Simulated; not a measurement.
**The self-interstitial P_i (6-fold void) in BP (F-43m) at charge −3**

One charge state (−3) of a self-interstitial in BP (F-43m), run in a cell of 54 host atoms with 1 P put in.

Method: plane-wave PAW DFT, r2SCAN; relaxation and single points of a defect supercell at fixed charge in a uniform background.

**1. The structure**

The cell holds 55 atoms: 27 B and 28 P. Its edges and angles: a = 9.623 Å, b = 9.623 Å, c = 9.623 Å, α = 60.0°, β = 60.0°, γ = 60.0°. It derives from BP (space group F-43m). Nearest the centre at fractional (0.792, 0.125, 0.292): P55 at 0.00 Å, P38 at 1.88 Å, B3 at 1.88 Å, B45 at 1.88 Å, P50 at 1.88 Å, P20 at 1.88 Å, B39 at 1.88 Å, P52 at 2.95 Å. The cell carries charge −3.

Structure file:

```xyz
55
Lattice="0.0000 6.8046 6.8046 6.8046 0.0000 6.8046 6.8046 6.8046 0.0000" Properties=species:S:1:pos:R:3 pbc="T T T"
B     0.0000    0.0000    0.0000
P     3.4023    3.4023    3.4023
B     2.2682    2.2682    0.0000
P     5.6705    5.6705    3.4023
B     4.5364    4.5364    0.0000
P     7.9386    7.9386    3.4023
B     2.2682    0.0000    2.2682
P     5.6705    3.4023    5.6705
B     4.5364    2.2682    2.2682
P     7.9386    5.6705    5.6705
B     6.8046    4.5364    2.2682
P    10.2068    7.9386    5.6705
B     4.5364    0.0000    4.5364
P     7.9386    3.4023    7.9386
B     6.8046    2.2682    4.5364
P    10.2068    5.6705    7.9386
B     9.0727    4.5364    4.5364
P    12.4750    7.9386    7.9386
B     0.0000    2.2682    2.2682
P     3.4023    5.6705    5.6705
B     2.2682    4.5364    2.2682
P     5.6705    7.9386    5.6705
B     4.5364    6.8046    2.2682
P     7.9386   10.2068    5.6705
B     2.2682    2.2682    4.5364
P     5.6705    5.6705    7.9386
B     4.5364    4.5364    4.5364
P     7.9386    7.9386    7.9386
B     6.8046    6.8046    4.5364
P    10.2068   10.2068    7.9386
B     4.5364    2.2682    6.8046
P     7.9386    5.6705   10.2068
B     6.8046    4.5364    6.8046
P    10.2068    7.9386   10.2068
B     9.0727    6.8046    6.8046
P    12.4750   10.2068   10.2068
B     0.0000    4.5364    4.5364
P     3.4023    7.9386    7.9386
B     2.2682    6.8046    4.5364
P     5.6705   10.2068    7.9386
B     4.5364    9.0727    4.5364
P     7.9386   12.4750    7.9386
B     2.2682    4.5364    6.8046
P     5.6705    7.9386   10.2068
B     4.5364    6.8046    6.8046
P     7.9386   10.2068   10.2068
B     6.8046    9.0727    6.8046
P    10.2068   12.4750   10.2068
B     4.5364    4.5364    9.0727
P     7.9386    7.9386   12.4750
B     6.8046    6.8046    9.0727
P    10.2068   10.2068   12.4750
B     9.0727    9.0727    9.0727
P    12.4750   12.4750   12.4750
P     2.8352    7.3716    6.2375
```

Known beforehand: the electronic dielectric constant, 9.31, and the static one, 9.42, computed on the host (DFPT, PBEsol, on the r2SCAN cell), and a cell off the functional's own equilibrium shifts the ionic part.

The cell's shortest repeat is 9.6 Å.

**2. Relaxation, r2SCAN**

Random displacements of about 0.05 Å break the site symmetry at the start, so that the relaxation can reach a distorted minimum if there is one. Forces are taken on a 2×2×2 shifted mesh. The cell holds 3 electrons more than the neutral one, with a uniform background that keeps it neutral on the whole.

Input file qm3.relax/input.yaml:

```yaml
crystal:
  lattice:
    - [0.0, 2.26818541, 2.26818541]
    - [2.26818541, 0.0, 2.26818541]
    - [2.26818541, 2.26818541, 0.0]
  atoms:
    - { symbol: B, position: [0.0, 0.0, 0.0] }
    - { symbol: P, position: [0.75, 0.75, 0.75] }
  supercell: [3, 3, 3]
  defects:
    - { interstitial: { symbol: P, position: [0.791667, 0.125, 0.291667] } }
total_charge: -3
basis:
  ecutwfc: 500
  xc_grid: 2
hamiltonian:
  xc: r2scan
  pseudopotentials: { kind: paw, paw: { folder: soft_1 } }
kpoints:
  mp_grid: { grid: [2, 2, 2], shift: [0.5, 0.5, 0.5] }
scf:
  occupations: { method: fixed }
  max_iter: 100
output:
  forces: true
  charged_corrections: { epsilon: 9.31, static_epsilon: 9.42 }
relax:
  f_tol: 0.02
  max_steps: 80
  random_displacement: { amplitude: 0.05, seed: 9547 }
checkpoint:
  write: "../qm3.relax.run"
  compress: false
  write_wavefunctions: true
  write_every: 100000
```

Command:

```bash
> dft run input.yaml --threads 4 --pin off --max-ram 7536MiB --backend cpu --events-out ev --progress --plain --runs-dir out
```

Numbers of over 12 decimals in the logs are rounded to 6 here.

What it wrote:

```text
[... repeated set-up lines and file paths are left out, and long positions are rounded to six places ...]
Engine: dft, x86_64-unknown-linux-gnu
Pseudopotentials: kind: paw
Pseudopotential: B, paw, valence charge 3, recommended cutoff 500 eV (meta_gga), soft_1/B.paw
Pseudopotential: P, paw, valence charge 5, recommended cutoff 500 eV (meta_gga), soft_1/P.paw
Functional definition: r2SCAN
  parameter k0 = 0.174
  parameter k1 = 0.065
  parameter a1 = 4.9479
  exchange = r2scan_x(k0 = k0, k1 = k1, a1 = a1)
  correlation = r2scan_c
Crystal: 55 atoms, lattice volume = 630.129 Å³
Basis set: ecut = 500 eV, 16049 PW (Γ), exchange–correlation on 144×144×144 points (8 copies of the dense FFT grid, shifted against one another)
Bands: 167, of which v1, the nominal top of the filled ones, is band 112 counted from 1 (111 counted from 0)
Symmetry: 1 space group operations
k-points: 4 of 8 (time reversal used)
Non-local potential: B, projectors of the file, l = 0: 2, l = 1: 2, l = 2: 1
Non-local potential: P, projectors of the file, l = 0: 2, l = 1: 2, l = 2: 1
PAW form: soft (Blöchl's): semilocal exchange-correlation on the pseudo side does not see the compensation charge
PAW frozen core: B, regenerated for the run's functional (the file was generated under x = pbe(κ = 0.804, μ = 0.219515), c = pbe(β = 0.066725))
PAW frozen core: P, regenerated for the run's functional (the file was generated under x = pbe(κ = 0.804, μ = 0.219515), c = pbe(β = 0.066725))
PAW one-centre angular grid: B, 302 points (default); XC on 223 of its mesh's 2233 points in the sphere
PAW one-centre angular grid: P, 302 points (default); XC on 160 Gauss nodes
Initial density: superposition of atomic densities (chi_scale 0.1, normalization cell, long waves kept (reshape's long-wave potential 0.01 eV rms))
Initial wavefunctions: pseudopotential atomic-orbital guess
Functional: x = r2scan, c = r2scan; τ floored in thin density (d = 2e-4 eV/Å³)
SCF iter   1: F=—  HF=-25471.683733 eV  |F-HF|=—  |Δ(HF+E_count)|=         —  Δρ=8.59e-2  dr2=5.29e1  dr2_τ=6.41e0  ethr=3.10e-3  ⟨swp⟩=6.8  Hψ=2578  notcnv=0  defer=208
preconditioner: auto → Resta (q_TF=auto, 2.296 Å⁻¹)  ε∞=4.5  [insulator: Δε(μ)=0.037 eV  Ē_g=11.768 eV  n_scr=136 (ndim 8)  ℏωp=22.1 eV  f_vac=0.000  ε∞_Penn≈4.5]
SCF iter   2: F=—  HF=-25462.321628 eV  |F-HF|=—  |Δ(HF+E_count)|=    9.36e0  Δρ=4.14e-2  dr2=1.03e1  dr2_τ=2.66e-1  ethr=3.10e-3  ⟨swp⟩=3.2  Hψ=1216  notcnv=0  defer=204
SCF iter   3: F=—  HF=-25461.365110 eV  |F-HF|=—  |Δ(HF+E_count)|=   9.57e-1  Δρ=1.11e-2  dr2=1.38e0  dr2_τ=4.56e-2  ethr=3.10e-3  ⟨swp⟩=4.0  Hψ=1198  notcnv=0  defer=206
SCF iter   4: F=—  HF=-25461.264222 eV  |F-HF|=—  |Δ(HF+E_count)|=   1.01e-1  Δρ=3.09e-3  dr2=1.23e-1  dr2_τ=5.29e-3  ethr=6.18e-4  ⟨swp⟩=4.0  Hψ=1192  notcnv=0  defer=209
SCF iter   5: F=—  HF=-25461.266148 eV  |F-HF|=—  |Δ(HF+E_count)|=   1.93e-3  Δρ=8.52e-4  dr2=3.86e-3  dr2_τ=2.51e-4  ethr=5.48e-5  ⟨swp⟩=4.2  Hψ=829  notcnv=0  defer=212
SCF iter   6: F=—  HF=-25461.267699 eV  |F-HF|=—  |Δ(HF+E_count)|=   1.55e-3  Δρ=2.35e-4  dr2=1.07e-3  dr2_τ=3.24e-5  ethr=1.72e-6  ⟨swp⟩=3.0  Hψ=1294  notcnv=0  defer=212
SCF iter   7: F=—  HF=-25461.267619 eV  |F-HF|=—  |Δ(HF+E_count)|=   8.07e-5  Δρ=7.36e-5  dr2=4.42e-5  dr2_τ=1.89e-6  ethr=4.77e-7  ⟨swp⟩=3.0  Hψ=724  notcnv=0  defer=212
SCF iter   8: F=-25461.267620 eV  HF=-25461.267622 eV  |F-HF|=2.44e-6  |Δ(HF+E_count)|=   3.85e-6  Δρ=1.73e-5  dr2=3.76e-6  dr2_τ=1.73e-7  ethr=4.46e-9  ⟨swp⟩=6.8  Hψ=2319  notcnv=0
SCF 1 converged in 8 iterations: F = -25461.267620 eV  dr2 = 3.76e-6
  greatest PAW one-centre occupation: 0.836 electrons in one spin orbital (limit 2), on the P atom at site 54 (counted from 0), in its partial waves of l = 0
relax step   1: F+E_penalty+E_count = -25461.26762002 eV  Δ(F+E_penalty+E_count) = +0.000e0 eV  max|allowed force component| = 9.077e0 eV/Å  Δτ_max = 0.0000 Å  (8 SCF iters, dr2 threshold 1.00e-5 eV, accepted)
[... the SCF cycles and remarks between the steps are left out from here to the last step ...]
relax step   2: F+E_penalty+E_count = -25464.97427579 eV  Δ(F+E_penalty+E_count) = -3.707e0 eV  max|allowed force component| = 4.060e0 eV/Å  Δτ_max = 0.1579 Å  (6 SCF iters, dr2 threshold 1.00e-4 eV, accepted)
relax step   3: F+E_penalty+E_count = -25466.65073621 eV  Δ(F+E_penalty+E_count) = -1.676e0 eV  max|allowed force component| = 1.380e0 eV/Å  Δτ_max = 0.2000 Å  (6 SCF iters, dr2 threshold 1.00e-4 eV, accepted)
relax step   4: F+E_penalty+E_count = -25467.10371471 eV  Δ(F+E_penalty+E_count) = -4.530e-1 eV  max|allowed force component| = 1.162e0 eV/Å  Δτ_max = 0.1913 Å  (6 SCF iters, dr2 threshold 1.00e-4 eV, accepted)
relax step   5: F+E_penalty+E_count = -25467.47672737 eV  Δ(F+E_penalty+E_count) = -3.730e-1 eV  max|allowed force component| = 6.732e-1 eV/Å  Δτ_max = 0.2000 Å  (5 SCF iters, dr2 threshold 1.00e-4 eV, accepted)
relax step   6: F+E_penalty+E_count = -25467.62348369 eV  Δ(F+E_penalty+E_count) = -1.468e-1 eV  max|allowed force component| = 1.145e0 eV/Å  Δτ_max = 0.1354 Å  (5 SCF iters, dr2 threshold 1.00e-4 eV, accepted)
relax step   7: F+E_penalty+E_count = -25468.03578382 eV  Δ(F+E_penalty+E_count) = -4.123e-1 eV  max|allowed force component| = 8.495e-1 eV/Å  Δτ_max = 0.2000 Å  (6 SCF iters, dr2 threshold 1.00e-4 eV, accepted)
relax step   8: F+E_penalty+E_count = -25468.30871546 eV  Δ(F+E_penalty+E_count) = -2.729e-1 eV  max|allowed force component| = 1.203e0 eV/Å  Δτ_max = 0.1920 Å  (6 SCF iters, dr2 threshold 1.00e-4 eV, accepted)
relax step   9: F+E_penalty+E_count = -25468.56724414 eV  Δ(F+E_penalty+E_count) = -2.585e-1 eV  max|allowed force component| = 5.716e-1 eV/Å  Δτ_max = 0.1976 Å  (5 SCF iters, dr2 threshold 1.00e-4 eV, accepted)
relax step  10: F+E_penalty+E_count = -25468.61077109 eV  Δ(F+E_penalty+E_count) = -4.353e-2 eV  max|allowed force component| = 1.546e-1 eV/Å  Δτ_max = 0.0770 Å  (4 SCF iters, dr2 threshold 7.38e-5 eV, accepted)
relax step  11: F+E_penalty+E_count = -25468.61362600 eV  Δ(F+E_penalty+E_count) = -2.855e-3 eV  max|allowed force component| = 1.047e-1 eV/Å  Δτ_max = 0.0279 Å  (5 SCF iters, dr2 threshold 1.75e-6 eV, accepted)
relax step  12: F+E_penalty+E_count = -25468.61803254 eV  Δ(F+E_penalty+E_count) = -4.407e-3 eV  max|allowed force component| = 3.966e-2 eV/Å  Δτ_max = 0.0067 Å  (4 SCF iters, dr2 threshold 8.02e-7 eV, accepted)
relax step  13: F+E_penalty+E_count = -25468.61515866 eV  Δ(F+E_penalty+E_count) = +2.874e-3 eV  max|allowed force component| = 1.866e-1 eV/Å  Δτ_max = 0.0171 Å  (6 SCF iters, rejected (line search))
relax step  14: F+E_penalty+E_count = -25468.61719338 eV  Δ(F+E_penalty+E_count) = +8.392e-4 eV  max|allowed force component| = 9.110e-2 eV/Å  Δτ_max = 0.0086 Å  (5 SCF iters, rejected (line search))
SCF iter   1: F=—  HF=-25468.618479 eV  |F-HF|=—  |Δ(HF+E_count)|=         —  Δρ=2.66e-4  dr2=4.66e-4  dr2_τ=2.19e-4  ethr=1.68e-6  ⟨swp⟩=5.0  Hψ=1361  notcnv=0  defer=212
SCF iter   2: F=—  HF=-25468.618514 eV  |F-HF|=—  |Δ(HF+E_count)|=   3.47e-5  Δρ=1.45e-4  dr2=1.18e-4  dr2_τ=6.92e-7  ethr=2.08e-7  ⟨swp⟩=2.8  Hψ=1008  notcnv=0  defer=212
SCF iter   3: F=—  HF=-25468.618496 eV  |F-HF|=—  |Δ(HF+E_count)|=   1.75e-5  Δρ=1.48e-5  dr2=1.22e-6  dr2_τ=7.94e-8  ethr=5.26e-8  ⟨swp⟩=2.0  Hψ=848  notcnv=0  defer=212
SCF iter   4: F=—  HF=-25468.618275 eV  |F-HF|=—  |Δ(HF+E_count)|=   2.21e-4  Δρ=4.49e-6  dr2=1.34e-7  dr2_τ=3.96e-9  ethr=4.46e-11  ⟨swp⟩=6.8  Hψ=2279  notcnv=0
SCF iter   5: F=-25468.618275 eV  HF=-25468.618275 eV  |F-HF|=3.77e-9  |Δ(HF+E_count)|=   3.58e-8  Δρ=9.77e-7  dr2=1.11e-8  dr2_τ=4.58e-10  ethr=4.46e-11  ⟨swp⟩=5.0  Hψ=1921  notcnv=0
SCF 15 converged in 5 iterations: F = -25468.618275 eV  dr2 = 1.11e-8
relax step  15: F+E_penalty+E_count = -25468.61827514 eV  Δ(F+E_penalty+E_count) = -2.426e-4 eV  max|allowed force component| = 6.720e-3 eV/Å  Δτ_max = 0.0037 Å  (5 SCF iters, accepted)
NSCF: frozen V_eff on 4 k-points
the band table was solved once a step of the walk had ended and its energy, with any forces and stress, was formed, with the checks that follow a solve (3979 applications of the Hamiltonian). They found nothing against the state; [...]
iter 1 solved again at ethr=4.95e-12 eV; its pass at ethr=3.10e-3 eV (dr2=1.11e-8 eV) is discarded
SCF iter   1: F=—  HF=-25468.618275 eV  |F-HF|=—  |Δ(HF+E_count)|=         —  Δρ=9.78e-7  dr2=1.11e-8  dr2_τ=4.59e-10  ethr=4.95e-12  ⟨swp⟩=1.0  Hψ=1868  notcnv=0
SCF iter   2: F=-25468.618275 eV  HF=-25468.618275 eV  |F-HF|=8.08e-10  |Δ(HF+E_count)|=  6.88e-10  Δρ=5.53e-7  dr2=1.90e-9  dr2_τ=4.49e-11  ethr=4.95e-12  ⟨swp⟩=4.0  Hψ=1336  notcnv=0
SCF 16 converged in 2 iterations: F = -25468.618275 eV  dr2 = 1.90e-9
NSCF: frozen V_eff on 4 k-points
the band table was solved once a step of the walk had ended and its energy, with any forces and stress, was formed, with the checks that follow a solve (2465 applications of the Hamiltonian). They found nothing against the state; [...]
SCF converged after 2 iterations
Free energy (F): -25468.618275 eV
Harris-Foulkes:  -25468.618275 eV  (|F-HF|=8.08e-10)
Internal energy: -25468.618275 eV  (E = F + TS)
E sigma→0 (E₀):  -25468.618275 eV
Fermi energy:    11.385969 eV
--- Per-component energies (eV) ---
  E_band       = 605.560947
  E_kinetic    = 3421.984712
  E_local      = -1674.025476  (includes V_loc(G=0)·N_el)
  E_nonlocal   = 1093.916221
  E_hartree    = 492.696857
  E_xc         = -2854.659492
  E_vxc        = -3075.095263  (∫ρ·V_xc dr)
  E_paw        = -18001.642596  (= ΣΔE_a)
  E_vpaw       = -287.206772  (= ΣTr[D̂ρ^β])
  E_aug_tail   = 0.000007  (compensation charges beyond the density's cutoff)
  E_vtau       = 140.593775  (kinetic-family band-sum trace: ∫τ·v_τ [+ j·A + Jᵃ·Aᵃ] dr)
  E_ewald      = -7943.846985
  E_core_change = -3.041523  (= ΣΔE_core)
  E_smearing   = -0.000000  (= −TS)
  E_closure    = 0.000000  (closes the sum)
  E_deformation_potential = -49.897912  (in the stress; not in F)
  Σ components = -25468.618275   (vs F -25468.618275, Δ=0.00e0)
--- Forces (eV/Å), atoms counted from 1 ---
  atom   1  B      0.00045815     0.00263402    -0.00066470
  atom   2  P     -0.00162322     0.00063873     0.00093340
  atom   3  B     -0.00014177    -0.00167442    -0.00103327
  [... 16 atoms left out ...]
  atom  20  P     -0.00133233     0.00213344     0.00076752
  [... 1 atom left out ...]
  atom  22  P      0.00064032     0.00036415     0.00009443
  [... 15 atoms left out ...]
  atom  38  P     -0.00108896     0.00142150     0.00180294
  atom  39  B     -0.00106394    -0.00047469    -0.00075161
  [... 1 atom left out ...]
  atom  41  B     -0.00035162     0.00037644    -0.00041682
  [... 3 atoms left out ...]
  atom  45  B      0.00083668    -0.00211503    -0.00118134
  [... 4 atoms left out ...]
  atom  50  P      0.00668204    -0.00146159     0.00192571
  [... 1 atom left out ...]
  atom  52  P      0.00043861     0.00093639     0.00095914
  [... 2 atoms left out ...]
  atom  55  P     -0.00487786     0.00279876    -0.00027963
  max |Σ_I F_I| component: 2.17e-3 eV/Å
--- Charged-cell corrections in eV (Makov–Payne, q = -3.000 e, ε = 9.420) ---
  F (periodic)     = -25468.618275  (uncorrected; the corrections below are reported, never added to it)
  E_corr1          = +2.317447  (monopole, q²α_M/2εL)
  F Makov-Payne    = -25466.300828  (F + E_corr1; no measured alignment; for a localised charge, not one spread in a band: unchecked)
  no potential alignment in this run, which stands beside a crystal: run the host's input off dft write-host-input, and read the two finished runs by dft place-levels (neither reads a slab, a wire or a sheet, whose cell leaves a vacuum)
--- Band table (eV) ---
  k-point 0: bands = ["-7.0221", "-6.0197", "-5.4505", "-5.3717", [... 159 left out ...] "16.6493", "16.6979", "16.7970", "16.8765"]
  k-point 1: bands = ["-6.7531", "-6.2744", "-5.8951", "-5.6478", [... 159 left out ...] "15.9466", "15.9903", "16.0361", "16.0762"]
  [... further k-points left out ...]
--- Relaxed structure (15 steps of the walk, 13 accepted, 0 SCFs on fresh bases) ---
  F+E_penalty+E_count = -25468.61827514 eV   max|allowed force component| = 6.720e-3 eV/Å
  atoms:
    - { symbol: B, position: [0.017525, -0.004494, -0.035528] }
    - { symbol: P, position: [0.245704, 0.252251, 0.252269] }
    - { symbol: B, position: [-0.012319, 0.025198, 0.358483] }
    [... 16 atoms left out ...]
    - { symbol: P, position: [0.568655, 0.259588, 0.255156] }
    [... 1 atom left out ...]
    - { symbol: P, position: [0.578253, 0.254416, 0.586620] }
    [... 15 atoms left out ...]
    - { symbol: P, position: [0.911117, 0.266213, 0.257212] }
    - { symbol: B, position: [0.638299, 0.013183, 0.348605] }
    [... 1 atom left out ...]
    - { symbol: B, position: [0.660249, 0.004796, 0.672326] }
    [... 3 atoms left out ...]
    - { symbol: B, position: [0.659004, 0.341826, 0.338069] }
    [... 4 atoms left out ...]
    - { symbol: P, position: [1.035371, 0.853264, 0.183124] }
    [... 1 atom left out ...]
    - { symbol: P, position: [0.909552, 0.922305, 0.593972] }
    [... 2 atoms left out ...]
    - { symbol: P, position: [0.845466, 0.042283, 0.264673] }
```

The job ended after 2.4 min (4 threads of Intel Xeon 6975P-C (Granite Rapids), shared host; peak memory 3.1 GiB; 8.7 min of CPU time).

Relaxation path:

```
step  energy less that of the first step (eV)  largest force component (eV/Å)
   1                                   0.0000                          9.0768
   2                                  -3.7067                          4.0599
   3                                  -5.3831                          1.3804
   4                                  -5.8361                          1.1621
   5                                  -6.2091                          0.6732
   6                                  -6.3559                          1.1452
   7                                  -6.7682                          0.8495
   8                                  -7.0411                          1.2030
   9                                  -7.2996                          0.5716
  10                                  -7.3432                          0.1546
  11                                  -7.3460                          0.1047
  12                                  -7.3504                          0.0397
  13                                  -7.3475                          0.1866
  14                                  -7.3496                          0.0911
  15                                  -7.3507                          0.0067
```

Relaxation steps 13, 14 were tried and not accepted.

The atoms that moved most (Å, from the sites as typed, ahead of the random displacement, the mean shift of all atoms taken out):

```
atom      dx      dy      dz  length
 P50  -0.888   0.358   0.379   1.029
 P55  -0.748   0.187  -0.195   0.795
  B3   0.341   0.092   0.090   0.365
  B1  -0.274  -0.118   0.091   0.312
 B39   0.192  -0.084  -0.101   0.233
 P38   0.158   0.016   0.075   0.175
 B15  -0.128   0.056  -0.099   0.171
 P18  -0.095  -0.040   0.073   0.126
```

The largest force component ends at 0.0067 eV/Å, within the tolerance of 0.02 eV/Å. The energy fell by 7.35 eV, counted from the randomly displaced start.

Neighbours of P55 at the end:

```
atom  distance (Å)
 B39         1.851
  B3         1.891
 P50         1.983
 P20         2.441
 P38         2.492
  B1         2.657
 B45         2.761
 P42         2.762
```

Among the bonds that opened: P50–B3 1.96 to 2.66 Å; P50–B39 1.96 to 3.16 Å.

Among the atoms that came to bonding distance: P50–P8 2.44 Å (from 3.21); P50–P18 2.49 Å (from 3.21).

(Part 1 of 2 ends here.)

[Logs are printed without paths, hosts, clocks, repeated set-up lines and the standing remarks that a program may print on its own settings, such as how far it seeks lower states.]

[Hosts, paths, dates, database ids (printed as entryN), source tags and the programs' standing remarks are cut or masked in the printed files.]

[A defect's name tells the site on which it was built; relaxed atoms can leave that site.]

[For some hosts the program warned that the k-mesh of the response run may be too coarse for force constants and the static dielectric constant; such warnings are not shown here.]
